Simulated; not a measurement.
# Magnetic state of Mn3Si from several starts, part 2 of 2

A self-consistent run ends on one state, which hangs on the start. Several orders of Mn3Si are therefore started and their energies compared.

Plane-wave spin-polarised DFT; first run at PBE; each input names its own settings.

So far, largest site moment (μB): step 2 (run 1 (ferro +++)) 2.56; step 3 (start 2: antiferro q=(0,1/2,1/2) +−+−−+) 2.17; step 4 (run 3 (antiferro q=(0,0,1/2) +−+−+−)) 2.28.

### 5. Start 4: antiferro q=(0,0,1/2) +−+−−+

Level of this step: PBE; plane-wave spin-polarised DFT, collinear, default PAW files, self-consistent single point.

This order needs a doubled cell of 8 atoms.

The input, input.yaml:

```yaml
crystal:
  lattice:
    - [0.0, 2.861, 2.861]
    - [2.861, 0.0, 2.861]
    - [5.722, 5.722, 0.0]
  atoms:
    - { symbol: Mn, position: [0.5, 0.5, 0.25], spin: 3.5 }
    - { symbol: Mn, position: [0.5, 0.5, 0.75], spin: -3.5 }
    - { symbol: Mn, position: [0.25, 0.25, 0.125], spin: 3.5 }
    - { symbol: Mn, position: [0.25, 0.25, 0.625], spin: -3.5 }
    - { symbol: Mn, position: [0.75, 0.75, 0.375], spin: -3.5 }
    - { symbol: Mn, position: [0.75, 0.75, 0.875], spin: 3.5 }
    - { symbol: Si, position: [0.0, 0.0, 0.0] }
    - { symbol: Si, position: [0.0, 0.0, 0.5] }
magnetization:
  spin_polarized: true
kpoints:
  mp_grid: { grid: [10, 10, 5] }
hamiltonian:
  xc: pbe
scf:
  occupations: { method: fermi_dirac, width: 0.1 }
  lower_state_search: "off"
checkpoint:
  write: ground.run
  compress: false
  write_wavefunctions: false
  write_every: 100000
```

The run is started by

```
$ dft run input.yaml --threads 2 --pin off --max-ram 5120MiB --backend cpu --events-out ev --progress --plain --runs-dir out
```

Numbers of over 12 decimals in the logs are rounded to 6 here.

Output:

```text
[...]
Crystal: 8 atoms, lattice volume = 93.673 Å³
Basis set: ecut = 420 eV, 1853 PW (Γ)
Bands: 72, of which v1, the nominal top of the filled ones, is band 49 counted from 1 (48 counted from 0)
Symmetry: 6 space group operations
[...]
k-points: 58 of 500 (time reversal used)
[...]
Starting moments: Σ|m| = 21 μB on 6 of 8 sites
[...]
Per-site moments (μB) at R_I (Å): [(2.277755, 1.022051), (-2.277755, 1.022051), (-0.524763, 1.022051), (0.524763, 1.022051), (-0.524828, 1.022051), (0.524828, 1.022051), (1.1994456560072822e-7, 1.022051), (-1.1994456560163616e-7, 1.022051)]
Free energy (F): -24667.152921 eV
[...]
Internal energy: -24666.910059 eV  (E = F + TS)
E sigma→0 (E₀):  -24667.031490 eV
Entropy (-TS):   -0.242862 eV (-30.358 meV/atom)
Fermi energy:    17.124800 eV
[...]
[key lines of the parts left out:]
SCF converged after 23 iterations
Magnetization: 0.0000 μB (49.0000 up, 49.0000 down)
```

It took 72 s on 2 threads of Arm Neoverse N1, shared host; peak memory 0.67 GiB; 2.4 min of CPU time.

The run ends antiferromagnetic, with moments up to 2.28 μB; some typed moments turned over, 7.34 meV an atom above the first run in free energy.

### 6. Order 5, typed as antiferro q=(0,0,1/2) +−−+−+

This order needs a doubled cell of 8 atoms.

input.yaml: that of step 5 with these lines changed.

```diff
@@ -8,4 +8,4 @@
     - { symbol: Mn, position: [0.5, 0.5, 0.75], spin: -3.5 }
-    - { symbol: Mn, position: [0.25, 0.25, 0.125], spin: 3.5 }
-    - { symbol: Mn, position: [0.25, 0.25, 0.625], spin: -3.5 }
+    - { symbol: Mn, position: [0.25, 0.25, 0.125], spin: -3.5 }
+    - { symbol: Mn, position: [0.25, 0.25, 0.625], spin: 3.5 }
     - { symbol: Mn, position: [0.75, 0.75, 0.375], spin: -3.5 }
```

Output:

```text
[...]
Crystal: 8 atoms, lattice volume = 93.673 Å³
Basis set: ecut = 420 eV, 1853 PW (Γ)
Bands: 72, of which v1, the nominal top of the filled ones, is band 49 counted from 1 (48 counted from 0)
Symmetry: 12 space group operations
[...]
k-points: 58 of 500
[...]
Starting moments: Σ|m| = 21 μB on 6 of 8 sites
[...]
Per-site moments (μB) at R_I (Å): [(2.277736, 1.022051), (-2.277736, 1.022051), (-0.524712, 1.022051), (0.524712, 1.022051), (-0.524712, 1.022051), (0.524712, 1.022051), (-2.7909619953728752e-18, 1.022051), (1.881612670477812e-18, 1.022051)]
Free energy (F): -24667.152921 eV
[...]
Internal energy: -24666.910051 eV  (E = F + TS)
E sigma→0 (E₀):  -24667.031486 eV
Entropy (-TS):   -0.242871 eV (-30.359 meV/atom)
Fermi energy:    17.124753 eV
[...]
[key lines of the parts left out:]
SCF converged after 15 iterations
Magnetization: 0.0000 μB (49.0000 up, 49.0000 down)
```

Run time: 30 s. Hardware: 2 threads; peak memory 0.72 GiB; 59 s of CPU time.

The run ends antiferromagnetic, with moments up to 2.28 μB, 7.34 meV an atom above the first run in free energy.

### 7. Run 6 (antiferro q=(0,1/2,1/2) +−+−+−)

The cell is doubled to 8 atoms to hold this order.

input.yaml, the sections that differ from step 6:

```yaml
crystal:
  lattice:
    - [0.0, 2.861, 2.861]
    - [5.722, 0.0, 5.722]
    - [5.722, 2.861, 2.861]
  atoms:
    - { symbol: Mn, position: [0.5, 0.0, 0.5], spin: 3.5 }
    - { symbol: Mn, position: [0.5, 0.5, 0.5], spin: -3.5 }
    - { symbol: Mn, position: [0.25, 0.0, 0.25], spin: 3.5 }
    - { symbol: Mn, position: [0.25, 0.5, 0.25], spin: -3.5 }
    - { symbol: Mn, position: [0.75, 0.0, 0.75], spin: 3.5 }
    - { symbol: Mn, position: [0.75, 0.5, 0.75], spin: -3.5 }
    - { symbol: Si, position: [0.0, 0.0, 0.0] }
    - { symbol: Si, position: [0.0, 0.5, 0.0] }
kpoints:
  mp_grid: { grid: [10, 5, 10] }
# magnetization, hamiltonian, scf, checkpoint: as in step 6
```

Output:

```text
[...]
Crystal: 8 atoms, lattice volume = 93.673 Å³
Basis set: ecut = 420 eV, 1875 PW (Γ), FFT grids on a1, a2−a3, −a1+a3
Bands: 72, of which v1, the nominal top of the filled ones, is band 49 counted from 1 (48 counted from 0)
Symmetry: 8 space group operations
[...]
k-points: 108 of 500
[...]
Starting moments: Σ|m| = 21 μB on 6 of 8 sites
[...]
Free energy (F): -24667.097818 eV
[...]
Internal energy: -24666.825254 eV  (E = F + TS)
E sigma→0 (E₀):  -24666.961536 eV
Entropy (-TS):   -0.272564 eV (-34.070 meV/atom)
Fermi energy:    17.074404 eV
[...]
[key lines of the parts left out:]
SCF converged after 20 iterations
Magnetization: 0.0000 μB (49.0000 up, 49.0000 down)
```

Wall time 97 s (2 threads); peak memory 1 GiB; 3 min of CPU time.

The run ends antiferromagnetic, with moments up to 2.17 μB; some typed moments fell under 0.15 μB, 14.2 meV an atom above the first run in free energy.

### 8. Energies of the orders

Lowest of the starts tried; no proof of the ground state; «order kept» is no where a typed moment turned over or fell under 0.15 μB. Ranking, by row:

```csv
typed order,final state,order kept,energy over the lowest (meV an atom),energy (meV a magnetic atom),largest moment (μB),net moment (μB a cell),atoms
ferro +++,ferrimagnetic,no,0,0,2.556,1.029,4
"antiferro q=(0,0,1/2) +--+-+",antiferromagnetic,yes,7.335,9.78,2.278,0,8
"antiferro q=(0,0,1/2) +-+-+-",antiferromagnetic,no,7.335,9.78,2.278,0,8
"antiferro q=(0,0,1/2) +-+--+",antiferromagnetic,no,7.335,9.78,2.278,0,8
"antiferro q=(0,1/2,1/2) +-+-+-",antiferromagnetic,no,14.22,18.96,2.172,0,8
"antiferro q=(0,1/2,1/2) +-+--+",antiferromagnetic,no,14.22,18.96,2.172,0,8
```

### 9. Results

| Quantity | Value |
| --- | --- |
| lowest state found | ferrimagnetic (typed ferro +++) |
| largest site moment in that state | 2.56 μB |
| net moment a cell in that state | 1.03 μB |
| next state | antiferromagnetic, 9.78 meV a magnetic atom higher |

**Reading.** Of the runs that finished, the ferrimagnetic state from the start «ferro +++» lies lowest, with moments up to 2.56 μB, 9.8 meV a magnetic atom below the next, an antiferromagnetic state. 5 of 6 starts lost or turned typed moments, so their energies belong to the state reached, not the one typed. A coupling run on the lowest state with moments reads a negative rotation (-66 meV a cell at q = (0.00, 0.00, -0.50) of its cell, a point of a coarse mesh), so another order, collinear or not, may lie lower; for orders in the ranking the self-consistent energies outweigh this reading. These are free energies at a smearing of 0.1 eV; extrapolated to zero width the step to the next state is 14.1 meV a magnetic atom.

**Limits.** Only free energies at a smearing of 0.1 eV are compared; with states at the Fermi level the differences shift at zero width. Only 3 distinct end states were reached, which is no proof of the ground state: further patterns and wavevectors are not in the ranking. The cell is a database entry; whether it is the phase that this substance takes at low temperature was not checked, so the results belong to this structure alone. The program's own search for lower states was off in the run that this rests on.

[Logs and program files are shortened in this print: banners, set-up blocks, solver, clock and traceback lines can be left out without a mark of their own.]

[Logs are printed without paths, hosts, clocks, repeated set-up lines and the standing remarks that a program may print on its own settings, such as how far it seeks lower states.]

[Hosts, paths, dates, database ids (printed as entryN), source tags and the programs' standing remarks are cut or masked in the printed files.]

[Where a cell is said to come from a database of computed structures, the database is the Materials Project.]
